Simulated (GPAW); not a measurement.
An input for GPAW 26.7.0 (LiH (Fm-3m)):

```python
import json
import numpy as np
from gpaw.mpi import world
from gpaw.response.g0w0 import G0W0

gw = G0W0('full.gpw',
    filename='gw',
    kpts=[0, 24],
    bands=(0, 3),
    ecut=175,
    nbands=88,
    integrate_gamma='WS',
    ppa=True)
gw.calculate()
res = {mode: {k: v for k, v in r.items() if k != 'sigma_eskwn'}
       for mode, r in gw.all_results.items()}

if world.rank == 0:
    with open('result.json', 'w') as f:
        json.dump(res, f, default=lambda x: x.tolist())
```

The database entry behind the starting cell differs from later determinations by our own check (the deuteride, about 0.2 % short), so it need not match the best structure at ambient conditions.

```sh
mpirun -n 4 gpaw python run.py
```

The stored states that it reads are on a 8×8×8 mesh. The structure is cubic, space group Fm-3m (No. 225). Conventional cell: a = 4.074 Å, b = 4.074 Å, c = 4.074 Å, α = 90.00°, β = 90.00°, γ = 90.00°. Nearest to Li lie 6 H at 2.04 Å. H has 6 Li at 2.04 Å nearest. Farther neighbours are not listed.

Q: Estimate wall time and host memory on 4 MPI ranks of Intel Xeon Platinum 8259CL at 2.50GHz (Skylake/Cascade Lake), shared host.

It took 2.7 min; on shared hardware allow 80 s to 5.3 min. Peak host memory was 0.82 GiB.

The screening grows as filled bands × empty bands × pairs of k points, times the square of the screening basis for the matrix.

[Paths, hosts, dates, memory and timing lines, banners, echoed tables and standing remarks are left out of the program output.]

[Logs are printed without paths, hosts, clocks, repeated set-up lines and the standing remarks that a program may print on its own settings, such as how far it seeks lower states.]

[Runs of the session that timed out or met a known fault of the program may be left out.]

[Hosts, paths, dates, database ids (printed as entryN), source tags and the programs' standing remarks are cut or masked in the printed files.]
